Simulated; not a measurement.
# Formation energy and levels of the complex V_C-As_C in C (Fd-3m)

Charge states of V_C-As_C in C (Fd-3m), set against the band edges. Model: a cell of 128 host atoms with 1 site emptied and As put on another atom's site.

Main program and level: unnamed code; place-levels on HSE06 runs: charge-transition levels and formation energies with image-charge correction and potential alignment at the atomic sites; PAW set soft_1.

**What experiment says.**

For C, diamond (bulk crystal), “Enhanced Electron Emission Performance and Air‐Surface Stability in ScO‐Terminated Diamond for Thermionic Energy Converters” (2024, pmc:11600692) quotes earlier work: band gap (experimental band gap used as input) 5.47 eV [Literature experimental gap used as input, no source or temperature given; indirect gap …].

In doubt: a hybrid run on one k-point (in some of the runs), which bears on gaps, levels and energies.

## (1) Starting point

The cell holds 127 atoms: 126 C and 1 As. Its edges and angles: a = 10.052 Å, b = 10.052 Å, c = 10.052 Å, α = 60.0°, β = 60.0°, γ = 60.0°. It derives from C (space group Fd-3m). Nearest the centre at fractional (0.406, 0.531, 0.531): As54 at 0.77 Å, C53 at 1.94 Å, C85 at 1.94 Å, C84 at 1.94 Å, C55 at 1.94 Å, C78 at 1.94 Å, C61 at 1.94 Å, C56 at 2.63 Å.

Screening for the image-charge correction: ε∞ = 5.87, ε0 = 5.87, from a response run on this crystal (DFPT, PBEsol) at that run's own cell.

The cell's shortest repeat is 10.1 Å.

## (2) The runs of each charge state

A transition level is the Fermi level at which two charge states cost the same, so each charge needs its own total energy, at its own relaxed structure.

Random displacements of about 0.05 Å break the site symmetry at the start, so that the relaxation can reach a distorted minimum if there is one. Forces are taken at one point at (¼, ¼, ¼). The cell holds 2 electrons more than the neutral one, with a uniform background that keeps it neutral on the whole. The electron count is odd, so at least one spin is unpaired; this run locks the moment at 1 μB.

One of the inputs; charge, spin and start change from state to state.

The input, qm2_M1.relax/input.yaml:

```yaml
crystal:
  lattice:
    - [0.0, 1.77688093, 1.77688093]
    - [1.77688093, 0.0, 1.77688093]
    - [1.77688093, 1.77688093, 0.0]
  atoms:
    - { symbol: C, position: [0.0, 0.0, 0.0] }
    - { symbol: C, position: [0.25, 0.25, 0.25] }
  supercell: [4, 4, 4]
  defects: [{ vacancy: 84 }, { substitution: { at: 53, symbol: As } }]
total_charge: -2
basis:
  ecutwfc: 420
  xc_grid: 2
hamiltonian:
  xc: pbesol
  pseudopotentials: { kind: paw, paw: { folder: soft_1 }, xc_functional: pbe }
kpoints:
  mp_grid: { grid: [1, 1, 1], shift: [0.25, 0.25, 0.25] }
magnetization:
  spin_polarized: true
  initial_magnetization: 1
  spin_locking: { lock_magnetization: hard }
scf:
  occupations: { method: fixed }
  max_iter: 80
output:
  forces: true
  charged_corrections:
    epsilon: 5.87
    static_epsilon: 5.87
    defect_position: [0.40625, 0.53125, 0.53125]
relax:
  f_tol: 0.02
  max_steps: 60
  random_displacement: { amplitude: 0.05, seed: 4570 }
checkpoint:
  write: "../qm2_M1.relax.run"
  compress: false
  write_wavefunctions: true
  write_every: 100000
```

The run is started by

```console
$ dft run input.yaml --threads 8 --pin off --max-ram 18841MiB --backend cpu --events-out ev --progress --plain --runs-dir out
```

Exact exchange opens the gap and lessens the self-interaction that spreads bound carriers; this run is a single point that starts from the saved hybrid relaxation.

The run of this state that the levels use, under HSE06:

The input, qm2_M1.hybq/input.yaml:

```yaml
crystal:
  checkpoint: "../qm2_M1.hrelax.run"
  host: checkpoint
total_charge: -2
basis:
  ecutwfc: 420
  xc_grid: 2
hamiltonian:
  xc: hse06
  pseudopotentials: { kind: paw, paw: { folder: soft_1 } }
kpoints:
  mp_grid: { grid: [1, 1, 1], shift: [0.25, 0.25, 0.25] }
magnetization:
  spin_polarized: true
  initial_magnetization: 1
  spin_locking: { lock_magnetization: hard }
scf:
  occupations: { method: fixed }
  max_iter: 80
output:
  forces: true
  charged_corrections:
    epsilon: 5.87
    static_epsilon: 5.87
    defect_position: [0.40625, 0.53125, 0.53125]
  eigenvalues: true
  eigenstates: { localisation: true }
  populations: true
  efg: {}
  write_density: true
  write_potential: true
  volumetric_format: npy
checkpoint:
  read: "../qm2_M1.hrelax.run"
  write: "../qm2_M1.hybq.run"
  compress: false
  write_wavefunctions: false
  write_every: 100000
```

Relaxations under PBEsol at one point at (¼, ¼, ¼); times on 8 threads of Arm Neoverse V2, shared host:

```
charge  moment (μB)  occupations    outcome  steps  largest displacement against the far atoms (Å)     time
    −2            1        fixed  converged      8                                            0.77  1.8 min
    −1            0        fixed  converged      7                                            0.77     45 s
    −1            2        fixed  converged     11                                            0.77  2.9 min
     0            1        fixed  converged     10                                            0.77  2.7 min
    +1            0        fixed  converged     10                                            0.77     70 s
    +1            2        fixed  converged      8                                            0.77  1.8 min
```

Relaxations under HSE06 at one point at (¼, ¼, ¼); times on 8 threads of Arm Neoverse V2, shared host:

```
charge  moment (μB)  occupations    outcome  steps  largest displacement against the far atoms (Å)     time
    −2            1        fixed  converged      3                                            0.77   14 min
    −1            0        fixed  converged      3                                            0.77  6.4 min
    −1            2        fixed  converged      3                                            0.77   16 min
     0            1        fixed  converged      3                                            0.77   15 min
    +1            0        fixed  converged      3                                            0.77  7.5 min
    +1            2        fixed  converged      2                                            0.77   12 min
```

Single points under HSE06 at one point at (¼, ¼, ¼); times on 8 threads of Arm Neoverse V2, shared host:

```
charge  moment (μB)  occupations    outcome     time
    −2            1        fixed  converged  4.3 min
    −1            0        fixed  converged  1.9 min
    −1            2        fixed  converged  4.2 min
     0            1        fixed  converged  4.4 min
    +1            0        fixed  converged  2.2 min
    +1            2        fixed  converged  4.4 min
```

Distances (Å) from the ideal centre to the nearest atoms after relaxation with HSE06:

```
charge  moment (μB)       1.      2.      3.      4.      5.      6.
    −2            1  As 0.01  C 2.01  C 2.01  C 2.01  C 2.02  C 2.02
    −1            0  As 0.01  C 1.98  C 1.98  C 1.99  C 1.99  C 1.99
    −1            2  As 0.01  C 2.02  C 2.03  C 2.04  C 2.04  C 2.04
     0            1  As 0.01  C 1.98  C 1.99  C 2.01  C 2.01  C 2.01
    +1            0  As 0.00  C 1.98  C 1.99  C 2.03  C 2.03  C 2.03
    +1            2  As 0.01  C 2.01  C 2.02  C 2.02  C 2.02  C 2.03
```

## (3) place-levels, HSE06

A charged cell interacts with its images and the background, and its potential has another zero than the host's. place-levels removes the first by a point-charge model, screened by the static dielectric constant since the ions have relaxed around the charge, and the second by comparing potentials at atoms far from the defect.

The host is a run of the defect-free crystal in the same cutoffs, grids and k-points, so that basis and sampling errors cancel in part in the differences. The host is run in a cell of 2 atoms on a matching mesh. Its band edges are searched through the zone by a band path, so the gap is smaller than, or equal to, that on the mesh. Chemical potentials are energies per atom of C (diamond) and As (grey arsenic (A7)), run with the same functional and cutoff. Carbon is taken as diamond, which semilocal functionals can put about 0.1 eV an atom over graphite.

The input, levels.hybq.yaml:

```yaml
host:
  run: host.hybq.run
states: [qm2_M1.hybq.run, qm1.hybq.run, qm1_M2.hybq.run, q0_M1.hybq.run, qp1.hybq.run, qp1_M2.hybq.run]
geometry_from:
  qm2_M1.hybq.run: qm2_M1.hrelax.run
  qm1.hybq.run: qm1.hrelax.run
  qm1_M2.hybq.run: qm1_M2.hrelax.run
  q0_M1.hybq.run: q0_M1.hrelax.run
  qp1.hybq.run: qp1.hrelax.run
  qp1_M2.hybq.run: qp1_M2.hrelax.run
  host.hybq.run: host.hrelax.run
chemical_potentials:
  C:
    energy: -250.883537
    dataset: "<sha256 of the dataset>"
  As:
    energy: -4857.229986
    dataset: "<sha256 of the dataset>"
```

The run is started by

```console
$ dft place-levels levels.hybq.yaml -- --threads 8 --pin off --max-ram 18841MiB
```

Numbers of over 12 decimals in the logs are rounded to 6 here.

The log of the run:

```text
[... repeated set-up lines and file paths are left out, and long positions are rounded to six places ...]
(+1/0) 0.548 eV above the valence edge, 4.739 eV under the conduction edge
(0/-1) 1.650 eV above the valence edge, 3.636 eV under the conduction edge
(-1/-2) 5.465 eV above the valence edge (+6.294 eV without the band-filling correction), in the conduction band
formation energy of charge +1: +7.003 eV with the Fermi level at the valence edge
formation energy of charge 0: +7.550 eV with the Fermi level at the valence edge
formation energy of charge -1: +9.200 eV with the Fermi level at the valence edge
formation energy of charge -2: +14.665 eV with the Fermi level at the valence edge
  edges by hse06, gap 5.286 eV; the host is sampled to repeats of 10.05 Å
  the defect's cells are sampled to repeats of 10.05 Å, like sampling
  charge +1: -36470.4718 eV with its correction of +0.445 eV, at epsilon 5.87, aligned at sites: +0.0492 eV, mean over 42 atomic sites at or beyond 5.03 Å from the defect at [0.4063, 0.5313, 0.5313], with -0.001507 for the charge's moments and without [...]
  charge 0: +0.000 eV for its dipole among its images, +0.000 omitted
  charge -1: -36442.3369 eV with its correction of +0.256 eV, at epsilon 5.87, aligned at sites: +0.1392 eV, mean over 42 atomic sites at or beyond 5.03 Å from the defect at [0.4063, 0.5313, 0.5313], with -0.001081 for the charge's moments and without [...]
  charge -2: -36423.0746 eV with its correction of +1.206 eV, at epsilon 5.87, aligned at sites: +0.1880 eV, mean over 42 atomic sites at or beyond 5.03 Å from the defect at [0.4063, 0.5313, 0.5313], with +0.000000 for the charge's moments and without [...]
  charge +1: states[4] (qp1.hybq.run) stands 0.041 eV higher, with a moment of 0.00 μB against 2.00
  charge -1: states[2] (qm1_M2.hybq.run) stands 3.417 eV higher, with a moment of 2.00 μB against 0.00
  of the host: (host) hybrid's levels can ripple along a path where its exchange mesh is coarse, and an extremum then takes the crest, of which none of its warnings tells: converge the edges in the exchange mesh (kpoints.mp_grid)
  of states[5] (qp1_M2.hybq.run): how wide its charge is, is not read beside other atoms or cores, and a band state would take no correction. [...]
  of states[3] (q0_M1.hybq.run): gap_may_close_across_zone; stability_check_not_made; of the run under geometry_from: gap_may_close_across_zone; of the run under geometry_from: stability_check_not_made
  of states[1] (qm1.hybq.run): how wide its charge is, is not read beside other atoms or cores, and a band state would take no correction. [...]
  of states[0] (qm2_M1.hybq.run): how wide its charge is, is not read beside other atoms or cores, and a band state would take no correction. [...]
  of states[4] (qp1.hybq.run): how wide its charge is, is not read beside other atoms or cores, and a band state would take no correction. [...]
  of states[2] (qm1_M2.hybq.run): how wide its charge is, is not read beside other atoms or cores, and a band state would take no correction. [...]
```

Elapsed: 0.39 s, on 8 threads of Arm Neoverse V2, shared host.

Levels between the charges placed, in eV above the valence top:

```
       gap (eV)  (+1/0)  (0/−1)  (−1/−2)
HSE06      5.29    0.55    1.65     5.47
```

Corrections by state:

```
charge  moment (μB)  image terms and alignment (eV)  band filling (eV)  ε used  over the lowest of its charge, as the program ranks them, band filling apart (eV)
    +1          2.0                           0.445                  -    5.87                                                                              0.000
     0          1.0                           0.000                  -       -                                                                              0.000
    −1          0.0                           0.256                  -    5.87                                                                              0.000
    −2          1.0                           1.206             -0.829    5.87                                                                              0.000
    +1          0.0                           0.413                  -    5.87                                                                              0.041
    −1          2.0                           0.266                  -    5.87                                                                              3.417
```

From the program's caveats on the states, each cut to its opening words:

- charge +1 (2 μB), −1, −2 (1 μB), +1, −1 (2 μB): how wide its charge is, is not read beside other atoms or cores, and a band state would take no correction
- charge +1 (2 μB), 0 (1 μB), −2 (1 μB), +1: flagged: gap may close across zone
- charge +1 (2 μB), 0 (1 μB), −2 (1 μB), −1 (2 μB): flagged: stability check not made
- charge −2 (1 μB): a band-filling correction moves a carrier to the host's band edge, which changes its energy by -0.829 eV
- charge −1 (2 μB): its moments are held at its close (magnetization.spin_locking), by a field of 1.061 eV a Bohr magneton, and its energy and levels are of the state that this [...]

Chemical potentials of the elements' reference phases, run alike. Formation energies (elemental references), with the Fermi level at the valence top and at the conduction bottom (gap 5.29 eV):

```
charge  at valence top (eV)  at conduction bottom (eV)  correction included (eV)
    +1                 7.00                      12.29                      0.44
     0                 7.55                       7.55                      0.00
    −1                 9.20                       3.91                      0.26
    −2                14.67                       4.09                      0.38
```

| Fermi level (eV) | lowest formation energy (eV) |
| --- | --- |
| 0.00 | 7.00 |
| 0.48 | 7.48 |
| 0.96 | 7.55 |
| 1.44 | 7.55 |
| 1.92 | 7.28 |
| 2.40 | 6.80 |
| 2.89 | 6.31 |
| 3.37 | 5.83 |
| 3.85 | 5.35 |
| 4.33 | 4.87 |
| 4.81 | 4.39 |
| 5.29 | 3.91 |

Transition levels lie at 0.55 eV (+1/0) and 1.65 eV (0/−1) above the valence top.

## (4) Results

```yaml
gap_of_the_host: 5.29 eV (HSE06)
level_plus_1_over_0: 0.55 eV above the valence top
level_0_minus_1: 1.65 eV above the valence top
level_minus_1_minus_2: 5.47 eV above the valence top, past the conduction bottom (6.29 eV above the valence top without the band-filling term)
lowest_of_the_charges_placed_just_above_the_valence_top_0p02_ev: +1
lowest_of_the_charges_placed_just_below_the_conduction_bottom_0p02_ev: −1
lowest_formation_energy_at_mid_gap_of_the_charges_run_elemental_references: 6.56 eV
```

**Reading.** Of the charges placed (−2, −1, 0 and +1), the lowest changes at 0.55 eV (+1/0) and 1.65 eV (0/−1) above the valence top, in a gap of 5.29 eV. Charges above +1 were not placed, so these runs say nothing of levels that involve them. States placed: +1 at 2 μB and 0 μB; 0 at 1 μB; −1 at 0 μB and 2 μB; −2 at 1 μB. Other spin states or structures, where not listed, weren't placed. The program finds carriers beyond a band edge of the host and adds a band-filling term at charge −2 (-0.83 eV); steps to such a charge show no bound level, and a defect level inside a band would be read the same way. As is taken at its element; compounds, which aren't counted here, bound the chemical potentials and would shift these formation energies. At these k-points the host's energy lies 0.034 eV an atom over its dense-mesh value, so formation energies, which change the electron count of bands, can be off by tenths of an eV. Limits: one k-point off the zone centre stands for the whole zone.

Computed beside measured:

| quantity | measured | HSE06 |
| --- | --- | --- |
| band gap (least gap of the host) (eV) | 5.47 | 5.29 (-0.18 eV) |

Measured values from pmc:11600692 (2024).

Verdict: The band gap is off by -0.18 eV. Zero-point and thermal motion shift the measured gap.

[Logs are printed without paths, hosts, clocks, repeated set-up lines and the standing remarks that a program may print on its own settings, such as how far it seeks lower states.]

[Hosts, paths, dates, database ids (printed as entryN), source tags and the programs' standing remarks are cut or masked in the printed files.]

[Where a table of states has a column of steps, it counts the stored structures, which are thinned; the runs took as many ionic steps or more.]

[A defect's name tells the site on which it was built; relaxed atoms can leave that site.]

[For some hosts the program warned that the k-mesh of the response run may be too coarse for force constants and the static dielectric constant; such warnings are not shown here.]
